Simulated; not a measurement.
# BN (F-43m): optical mode 1 T2, singlet against strain, fitted and tested on a withheld row

System: BN (F-43m), 1 B and 1 N in the cell. From the study “BN (F-43m) under uniaxial strain along [001]”.

Method: DFT LDA, scalar-relativistic, plane waves, PAW; PAW set soft_1. Settings shared by all rows: cutoff 420 eV. These are harmonic frequencies at zero temperature: anharmonic shifts, linewidths and thermal expansion are left out. The PAW files were made for PBE; the program adapts parts of them to the functional of the run, but their partial waves stay those of PBE, an approximation that was not tested in this session. Only the zone centre was solved, so an instability at another wavevector cannot show here.

Without the LO-TO term; optical modes are counted from below at rest and tracked from member to member by their patterns, and modes that stay within 0.3 cm⁻¹ of each other stand once; labels, where given, are those at rest; the edges not held and the atoms are relaxed in each cell.

Results; the value marked ? is withheld:

```
strain (%)  optical mode 1 T2, singlet (cm⁻¹)
        -4                                  ?
        -3                             1100.5
        -2                             1090.2
        -1                             1078.9
         0                             1066.7
         1                             1053.6
         2                             1039.6
         3                             1024.7
         4                             1008.9
```

Fit the rows given and predict the optical mode 1 T2, singlet at strain = -4 %.

**Law.** A mode that keeps its pattern shifts smoothly with strain, linearly at first; a cubic holds the slope and its change. In symbols, ω = c0 + c1 x + c2 x² + c3 x³, x in %, with optical mode 1 T2, singlet in cm⁻¹.

**Fit.** Least squares on 8 rows gives c0 = 1066.71, c1 = -12.653, c2 = -0.45682 and c3 = 0.0017677.

```
strain (%)  computed      fit  computed − fit
        -3    1100.5  1100.51           -0.01
        -2    1090.2  1090.17            0.03
        -1    1078.9  1078.90            0.00
         0    1066.7  1066.71           -0.01
         1    1053.6  1053.60            0.00
         2    1039.6  1039.59            0.01
         3    1024.7  1024.69            0.01
         4    1008.9  1008.90            0.00
```

At zero strain the mode shifts by -12.7 cm⁻¹, or -1.19 %, for each percent of strain.

**Prediction.** At strain = -4 % the law predicts 1109.90 cm⁻¹. The computed value is 1109.8 cm⁻¹, 0.10 below the prediction (under 0.1 % of it). The row lies beyond the fitted rows, so this is an extrapolation. The miss is 8.4 times the rms residual of the fit, 0.01.

Wall times in the study that this comes from, which may hold more runs than are used here (LDA, BN, 2 atoms, cutoff 420 eV), all on 4 threads of Arm Neoverse V1, shared host:

| run | k-mesh | runs | wall time |
| --- | --- | --- | --- |
| cell relaxation | 10×10×10 | 1 | 1.3 s |
| cell relaxation | 12×12×12 | 10 | 0.9 to 4.4 s each |
| DFPT phonons | 12×12×12 | 9 | 4 to 17 s each |

[Logs are printed without paths, hosts, clocks, repeated set-up lines and the standing remarks that a program may print on its own settings, such as how far it seeks lower states.]

[Hosts, paths, dates, database ids (printed as entryN), source tags and the programs' standing remarks are cut or masked in the printed files.]
